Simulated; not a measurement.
# Bands by layer and vacuum level of bilayer ZrBrN, part 3 of 3

Aim: the bands that angle-resolved photoemission would see on bilayer ZrBrN, and the vacuum level.

DFT, LDA, plane-wave PAW, default files, scalar-relativistic.

So far, gap on the k-mesh (eV): step 2 (the crystal that the slab is cut from) 1.52.

## Step 4: Bands by layer (continued)

Table of broadened DOS, unweighted empty DOS by E, zero at the valence-band maximum; read off at these points:

```
E (eV)  broadened DOS, unweighted empty DOS (states/eV/cell)
 -0.95                                                     0
 -0.65                                                     0
 -0.45                                                     0
 -0.15                                                     0
  0.05                                                     0
  0.35                                                     0
  0.55                                                     0
  0.85                                                5.8e-5
  1.15                                               0.00428
  1.35                                                0.0295
  1.65                                                 0.141
  1.85                                                 0.218
  2.15                                                 0.529
  2.35                                                  1.11
  2.65                                                  3.92
  2.95                                                  9.41
  3.15                                                  11.7
  3.45                                                  12.9
  3.65                                                  12.3
  3.95                                                  9.67
  4.15                                                  8.44
  4.45                                                  8.06
```

The spectra weight each projected shell by its atomic cross section (Dirac–Hartree–Slater) and angular factor, for unpolarised light with the analyser at 90° from the beam. Broadening, on top of any smearing of the DOS itself: a Gaussian of 0.3 eV and a Lorentzian of 0.2 eV plus 0.08 times the binding energy (full widths), Fermi edge at 300 K. Each atom is damped by exp[−depth/(λ cos θ)], θ = 30° from the normal, λ from the universal curve. Curves are cut 10 eV under the photon energy, above any shell that the free atom's threshold puts out of reach, or at the lower edge of the window: 11.2 eV at 21.2 eV, 28.6 eV at 60 eV, 28.6 eV at 1486.7 eV, 28.6 eV at 2984.3 eV and 28.6 eV at 8047.8 eV. A star in tables and legends marks shells that hold the states left over by the projection (0.4 % of the filled ones), a stand-in for orbitals that the files don't project on. Dipole terms alone, which is rough above 3 keV; no background, satellites or final-state effects.

How the area divides among the shells (%):

```
shell  21.2 eV  60 eV  1486.7 eV  2984.3 eV  8047.8 eV
Br 4s      0.0    4.9       11.5       15.3       25.8
Br 4p     46.4    6.0       21.6       20.0       16.0
Zr 4p      0.0   20.5       55.3       57.5       53.5
Zr 4d     24.7    4.7        6.3        3.2        1.1
 N 2s      0.0   13.4        4.2        3.0        2.1
 N 2p     28.7   50.1        0.4        0.1        0.0
```

Regions along c: top from 19.5 to 25.9 Å, middle from 12.5 to 17.2 Å. The top region's edge passes close to a layer, so the weights are only a guide.

States with weight above 0.08 nearest the zero at X of the zone, within the window kept, -4.9 to 5.5 eV (levels that the program groups as degenerate share a row):

```
E (eV)  weight, total  weight, top  weight, middle
 -3.23           2.00         0.32            0.31
 -3.10           2.00         0.18            0.09
 -3.09           2.00         0.20            0.03
 -2.99           2.00         0.40            0.13
 -2.61           2.00         0.76            0.13
 -2.36           2.00         0.09            1.24
 -1.14           2.00         0.02            1.81
 -1.12           2.00         0.25            0.02
 -1.11           2.00         0.15            0.11
 -1.01           2.00         0.93            0.01
```

States with weight above 0.08 nearest the zero at Γ of the zone, within the window kept, -4.9 to 5.5 eV (levels that the program groups as degenerate share a row):

```
E (eV)  weight, total  weight, top  weight, middle
 -1.60           1.00         0.43            0.07
 -1.56           1.00         0.47            0.02
 -1.55           1.00         0.05            0.72
 -1.29           1.00         0.18            0.49
 -1.23           1.00         0.06            0.80
 -1.00           1.00         0.27            0.33
 -0.62           1.00         0.24            0.13
 -0.44           1.00         0.12            0.40
 -0.06           1.00         0.08            0.03
  0.00           1.00         0.07            0.08
```

States with weight above 0.08 nearest the zero at Y of the zone, within the window kept, -4.9 to 5.5 eV (levels that the program groups as degenerate share a row):

```
E (eV)  weight, total  weight, top  weight, middle
 -3.54           2.00         0.18            0.22
 -3.52           2.00         0.22            0.01
 -3.20           2.00         0.53            0.69
 -2.51           2.00         0.61            0.49
 -1.82           2.00         0.57            0.26
 -1.23           2.00         0.22            1.12
 -1.11           2.00         0.05            1.67
 -1.01           2.00         0.87            0.01
  2.79           2.00         0.32            0.35
  2.84           2.00         0.41            0.22
```

States with weight above 0.08 nearest the zero at S of the zone, within the window kept, -4.9 to 5.5 eV (levels that the program groups as degenerate share a row):

```
E (eV)  weight, total  weight, top  weight, middle
 -2.76           2.00         0.01            1.58
 -2.61           2.00         0.25            0.28
 -2.58           2.00         0.94            0.01
 -2.46           2.00         0.34            0.30
 -1.86           2.00         0.53            0.45
 -1.67           2.00         0.34            0.07
 -1.64           2.00         0.26            0.93
 -1.63           2.00         0.27            0.11
  3.07           2.00         0.07            0.58
  3.09           2.00         0.60            0.03
```

The largest force component on a free atom is 0.126 eV/Å. The relaxation held a dispersion term that this run leaves out, so the two needn't agree; the term doesn't enter the levels.

## Step 5: A slab without images along the normal

Cutting the Coulomb interaction along the normal removes the images by another route.

input.yaml

```yaml
crystal:
  lattice:
    - [3.5410149202, 0.0, 0.0]
    - [0.0, 4.0373725428, 0.0]
    - [0.0, 0.0, 29.7917]
  atoms:
    - { symbol: Br, position: [0.5, 0.5, 0.7344270539] }
    - { symbol: Zr, position: [0.0, 0.5, 0.6656412905] }
    - { symbol: "N", position: [0.0, 0.0, 0.6456330937] }
    - { symbol: "N", position: [0.5, 0.5, 0.6267161728] }
    - { symbol: Zr, position: [0.5, 0.0, 0.6067361851] }
    - { symbol: Br, position: [0.0, 0.0, 0.5382130222] }
    - { symbol: Br, position: [0.5, 0.5, 0.4617869778] }
    - { symbol: Zr, position: [0.0, 0.5, 0.3932638149] }
    - { symbol: "N", position: [0.0, 0.0, 0.3732838272] }
    - { symbol: "N", position: [0.5, 0.5, 0.3543669063] }
    - { symbol: Zr, position: [0.5, 0.0, 0.3343587095] }
    - { symbol: Br, position: [0.0, 0.0, 0.2655729461] }
  periodic: [true, true, false]
kpoints:
  mp_grid: { grid: [8, 6, 1] }
scf:
  occupations: { method: fermi_dirac, width: 0.02 }
  n_extra_bands: 14
hamiltonian:
  xc: lda
  pseudopotentials: { kind: paw }
output:
  forces: true
  write_potential: true
  volumetric_format: []
  dos:
    projected: true
    de: 0.05
    e_range: [-30, 12]
    method: { smearing: { sigma: 0.12, scheme: gaussian } }
```

Started as:

```console
dft run input.yaml --threads 4 --pin off --max-ram 12288MiB --backend cpu --events-out ev --progress --plain --runs-dir out
```

Run time: 19 s. Hardware: 4 threads of Intel Xeon Platinum 8488C (Sapphire Rapids), shared host; peak memory 1.9 GiB; 72 s of CPU time.

Numbers from this step:

```yaml
free_energy: -28601.1430 eV
fermi_energy: -5.606 eV
```

Maxima picked by a test of local sharpness, so broad peaks and shoulders can be missing; peaks within 0.45 eV of a curve's cut are left out. Valence peaks, by row:

```
photon energy (eV)  binding energy (eV)  height (% of the maximum within 13 eV)  main shell  its share (%)
              21.2                3.577                                     100       Zr 4d             42
              21.2                2.727                                   71.65       Br 4p          51.16
              21.2                1.577                                   80.54       Br 4p          63.67
              40.8                26.18                                   105.9       Zr 4p          96.54
              40.8                14.08                                   8.267       Br 4s             50
              40.8                12.48                                   20.47        N 2s          66.98
              40.8                3.577                                     100        N 2p          61.28
              40.8                1.127                                   64.28        N 2p          68.92
              1487                26.18                                   348.1       Zr 4p           99.4
              1487                14.13                                   93.88       Br 4s          93.11
              1487                12.53                                   37.01        N 2s          61.82
              1487                3.577                                   78.97       Br 4p          57.42
              1487                2.677                                   82.68       Br 4p          78.85
              1487                1.627                                     100       Br 4p          88.92
              5950                26.18                                   458.2       Zr 4p          99.53
              5950                14.13                                   209.9       Br 4s          97.09
              5950                2.627                                   79.59       Br 4p          87.14
              5950                1.627                                     100       Br 4p           93.9
```

The planar mean, electrostatic potential oscillates, so the rows of the table below give means over windows of 2.01 Å about each position, cut where the curve ends. Its maxima inside the range that stand out by 2 % of the span (Å: eV): 8.8: 1.24, 10.8: -10.6, 12.8: 1.16, 14.9: 4.42, 17.0: 1.23, 19.0: -10.5, 21.0: 1.32. Its minima: 7.9: -5.93, 10.2: -11.6, 11.4: -11.7, 13.8: -5.97, 16.1: -6.02, 18.4: -11.7, 19.5: -11.7, 21.8: -5.95.

From the valence-band maximum. Planar mean, electrostatic potential against z; means over each step:

z (Å), planar mean, electrostatic potential (eV) and a bar from the least value:
```
     1.00        6.5 ##############################
     3.01        6.5 ##############################
     5.02        6.5 ##############################
     7.03        1.8 ######################
     9.04       -3.6 #############
    11.05      -10.8 
    13.06       -2.8 ##############
    15.07        0.2 ###################
    17.08       -3.5 #############
    19.09      -10.9 
    21.10       -2.9 ##############
    23.11        3.9 ##########################
    25.12        6.5 ##############################
    27.13        6.5 ##############################
    29.14        6.5 ##############################
    31.15        6.5 ##############################
    33.16        6.5 ##############################
    35.17        6.5 ##############################
    37.18        6.5 ##############################
    39.20        6.5 ##############################
    41.20        6.5 ##############################
    43.21        6.5 ##############################
    45.23        6.5 ##############################
    47.23        6.5 ##############################
    49.24        6.5 ##############################
    51.25        6.5 ##############################
```

Spectra as before, but with a recipe of its own (widths, and in some runs the light), which changes peak heights and what is resolved: Gaussian 0.2 eV, Lorentzian 0.2 eV plus 0.03 times the binding energy, linear light, analyser at 54.7°, emission 45° from the normal, Fermi edge at 77 K; some photon energies differ too.

The two runs compared:

```
                                                                quantity  this run  base run  difference
                                   ionisation potential, upper face (eV)    6.4793    6.4795     -2.0e-4
upper vacuum level less the lowest empty level (Kohn–Sham affinity) (eV)    4.7195    4.7199     -4.0e-4
                                                  gap on the k-mesh (eV)    1.7597    1.7597      4.0e-5
```

The ionisation potential, upper vacuum level less the lowest empty level (Kohn–Sham affinity) and gap on the k-mesh move by 0.00 eV at most against the base run, so this change doesn't matter for them.

## Step 6: Constant-energy maps

Analysers record intensity over the zone at fixed energy, so the same weights are taken on a square grid of wave vectors.

Edit input.yaml of step 5 so:

```diff
@@ -18,3 +18,2 @@
     - { symbol: Br, position: [0.0, 0.0, 0.2655729461] }
-  periodic: [true, true, false]
 kpoints:
@@ -31,6 +30,18 @@
   volumetric_format: []
-  dos:
-    projected: true
-    de: 0.05
-    e_range: [-30, 12]
-    method: { smearing: { sigma: 0.12, scheme: gaussian } }
+  eigenstates:
+    kpoints:
+      - [0.3868358, 0.3008862, 0.0]
+      - [0.4634813, 0.3008862, 0.0]
+      - [-0.4598731, 0.3008862, 0.0]
+      - [-0.3832276, 0.3008862, 0.0]
+      - [-0.3065821, 0.3008862, 0.0]
+      - [-0.2299366, 0.3008862, 0.0]
+      # [... 73 more points ...]
+      - [-0.0766455, 0.0, 0.0]
+      - [0.0, 0.0, 0.0]
+    e_range: [-3.0, 1.5]
+    unfold:
+      supercell_matrix: [[1, 0, 0], [0, 1, 0], [0, 0, 1]]
+      layers:
+        axis: 3
+        edges: [0.131307, 0.344362, 0.42121, 0.57879, 0.655637, 0.868692]
```

Elapsed: 27 s, on 4 threads; peak memory 1.6 GiB; 1.8 min of CPU time.

This step gave:

- free energy: -28601.1428 eV
- Fermi energy: 2.040 eV

A(k, E = -0.30 eV), top over kx and ky. Zero: valence-band maximum; centre [0, 0, 0]; axes [1, 0, 0], [0, 1, 0].

Values in eV⁻¹, 12 rows by 16 columns, each cell a mean:
```
0.091 0.091 0.092 0.088 0.068 0.057 0.069 0.096 0.096 0.069 0.057 0.068 0.088 0.092 0.091 0.091
0.041 0.040 0.040 0.041 0.040 0.042 0.060 0.089 0.089 0.060 0.042 0.040 0.041 0.040 0.040 0.041
0.044 0.043 0.043 0.044 0.042 0.042 0.059 0.089 0.089 0.059 0.042 0.042 0.044 0.043 0.043 0.044
0.119 0.109 0.112 0.112 0.082 0.064 0.076 0.104 0.104 0.076 0.064 0.082 0.112 0.112 0.109 0.119
0.186 0.151 0.159 0.183 0.148 0.133 0.198 0.299 0.299 0.198 0.133 0.148 0.183 0.159 0.151 0.186
0.117 0.113 0.114 0.116 0.115 0.149 0.295 0.388 0.388 0.295 0.149 0.115 0.116 0.114 0.113 0.117
0.117 0.113 0.114 0.116 0.115 0.149 0.295 0.388 0.388 0.295 0.149 0.115 0.116 0.114 0.113 0.117
0.186 0.151 0.159 0.183 0.148 0.133 0.198 0.299 0.299 0.198 0.133 0.148 0.183 0.159 0.151 0.186
0.119 0.109 0.112 0.112 0.082 0.064 0.076 0.104 0.104 0.076 0.064 0.082 0.112 0.112 0.109 0.119
0.044 0.043 0.043 0.044 0.042 0.042 0.059 0.089 0.089 0.059 0.042 0.042 0.044 0.043 0.043 0.044
0.041 0.040 0.040 0.041 0.040 0.042 0.060 0.089 0.089 0.060 0.042 0.040 0.041 0.040 0.040 0.041
0.091 0.091 0.092 0.088 0.068 0.057 0.069 0.096 0.096 0.069 0.057 0.068 0.088 0.092 0.091 0.091
```
Columns: kx (Å⁻¹) from -1.09 to 1.09; rows upwards: ky (Å⁻¹) from -1.09 to 1.09.

A(k, E = -0.80 eV), top over kx and ky. Zero: valence-band maximum; centre [0, 0, 0]; axes [1, 0, 0], [0, 1, 0].

Values in eV⁻¹, 12 rows by 16 columns, each cell a mean:
```
0.45 0.65 0.60 0.45 0.43 0.27 0.31 0.65 0.65 0.31 0.27 0.43 0.45 0.60 0.65 0.45
0.13 0.12 0.13 0.13 0.12 0.13 0.21 0.51 0.51 0.21 0.13 0.12 0.13 0.13 0.12 0.13
0.16 0.16 0.16 0.16 0.13 0.13 0.22 0.51 0.51 0.22 0.13 0.13 0.16 0.16 0.16 0.16
0.41 0.57 0.54 0.37 0.31 0.34 0.42 0.76 0.76 0.42 0.34 0.31 0.37 0.54 0.57 0.41
0.41 0.74 0.67 0.38 0.34 0.33 0.41 0.82 0.82 0.41 0.33 0.34 0.38 0.67 0.74 0.41
0.88 0.86 0.87 0.86 0.75 0.54 0.55 0.75 0.75 0.55 0.54 0.75 0.86 0.87 0.86 0.88
0.88 0.86 0.87 0.86 0.75 0.54 0.55 0.75 0.75 0.55 0.54 0.75 0.86 0.87 0.86 0.88
0.41 0.74 0.67 0.38 0.34 0.33 0.41 0.82 0.82 0.41 0.33 0.34 0.38 0.67 0.74 0.41
0.41 0.57 0.54 0.37 0.31 0.34 0.42 0.76 0.76 0.42 0.34 0.31 0.37 0.54 0.57 0.41
0.16 0.16 0.16 0.16 0.13 0.13 0.22 0.51 0.51 0.22 0.13 0.13 0.16 0.16 0.16 0.16
0.13 0.12 0.13 0.13 0.12 0.13 0.21 0.51 0.51 0.21 0.13 0.12 0.13 0.13 0.12 0.13
0.45 0.65 0.60 0.45 0.43 0.27 0.31 0.65 0.65 0.31 0.27 0.43 0.45 0.60 0.65 0.45
```
Columns: kx (Å⁻¹) from -1.09 to 1.09; rows upwards: ky (Å⁻¹) from -1.09 to 1.09.

Levels are drawn here with a half width of 0.15 eV, so heights of A(k,E) don't compare between steps with other widths.

In the map at -0.30 eV the intensity peaks 0.14 Å⁻¹ from the map's centre (the map runs past the first zone), and 23 % of the points pass 30 % of that peak; the grid step of 0.14 Å⁻¹ is coarse against sharp contours.

## Step 7: Other settings

This step: DFT, LDA, plane-wave PAW, default files, scalar-relativistic; changed: scf.initial_density.chi_scale = 0.0.

Other settings are tried.

input.yaml, the sections that differ from step 6:

```yaml
scf:
  occupations: { method: fermi_dirac, width: 0.02 }
  n_extra_bands: 14
  initial_density: { chi_scale: 0.0 }
output:
  forces: true
  write_potential: true
  volumetric_format: []
  dos:
    projected: true
    de: 0.05
    e_range: [-30, 12]
    method: { smearing: { sigma: 0.12, scheme: gaussian } }
# crystal, kpoints, hamiltonian: as in step 6
```

It took 9.7 s on 4 threads; peak memory 1.2 GiB; 37 s of CPU time.

Residual by cycle:

cycle, log10 residual and a bar from the least value:
```
        1        1.8 ##############################
        2        0.8 ###########################
        3       -0.1 ########################
        4       -0.6 ######################
        5       -1.6 ###################
        6       -3.1 ##############
        7       -4.1 ##########
        8       -4.7 ########
        9       -5.8 #####
       10       -6.6 ##
       11       -7.1
```

The setting was moved on purpose (scf.initial_density.chi_scale = 0.0), yet the run converged, and its energy lies within 1 meV an atom of the base run's, at the same geometry.

Side by side:

```
                                                                quantity   this run  sound run  difference
                                                        free energy (eV)  -28601.14  -28601.14      3.7e-8
                                            energy at zero smearing (eV)  -28601.14  -28601.14      3.7e-8
                                                       Fermi energy (eV)     2.0402     2.0400      1.8e-4
                                                  gap on the k-mesh (eV)     1.7596     1.7597     -4.1e-5
                                   ionisation potential, upper face (eV)     6.4791     6.4795     -4.0e-4
upper vacuum level less the lowest empty level (Kohn–Sham affinity) (eV)     4.7194     4.7199     -5.0e-4
                                   ionisation potential, lower face (eV)     6.4791     6.4795     -4.0e-4
```

## Step 8: What came out

* ionisation potential: 6.48 eV
* electron affinity (Kohn–Sham): 4.72 eV

The valence top of bilayer ZrBrN lies 6.48 eV below the vacuum and the lowest empty level 4.72 eV. The gap on the path is direct at Γ. The scalar-relativistic gap is 0.24 eV wider than in the crystal as given, the usual direction, since the bands that disperse along the stacking narrow in few sheets; relaxation of the sheet may add to it. At 21.2 eV the valence spectrum has its highest listed peaks within 10.8 eV at 1.6 eV (Br 4p) and 3.5 eV (mixed, Zr 4d leading). At 1486.7 eV the valence spectrum has its highest listed peaks within 13 eV at 1.6 eV (Br 4p) and 2.6 eV (Br 4p), and the deeper Zr 4p line at 26.2 eV is higher still (without the spin–orbit splitting that a measurement shows). The shell named is the one with most of the intensity, cross sections included, not always the one with most states there. In the main run, from 1486.7 eV towards hard X-rays the Br 4s share grows by 14 points, as its cross section falls more slowly with photon energy than those of the shells it gains on. With Coulomb interaction cut along the normal, the ionisation potential stays within 0.02 eV. The affinity uses the Kohn–Sham gap, which is too small, so the true affinity is lower and the true ionisation potential usually higher.

[Logs are printed without paths, hosts, clocks, repeated set-up lines and the standing remarks that a program may print on its own settings, such as how far it seeks lower states.]

[Hosts, paths, dates, database ids (printed as entryN), source tags and the programs' standing remarks are cut or masked in the printed files.]

[Maps of the electrostatic potential energy from the program leave out the sawtooth potential of an applied field or a dipole correction, so their vacuum need not be flat; work functions include it.]
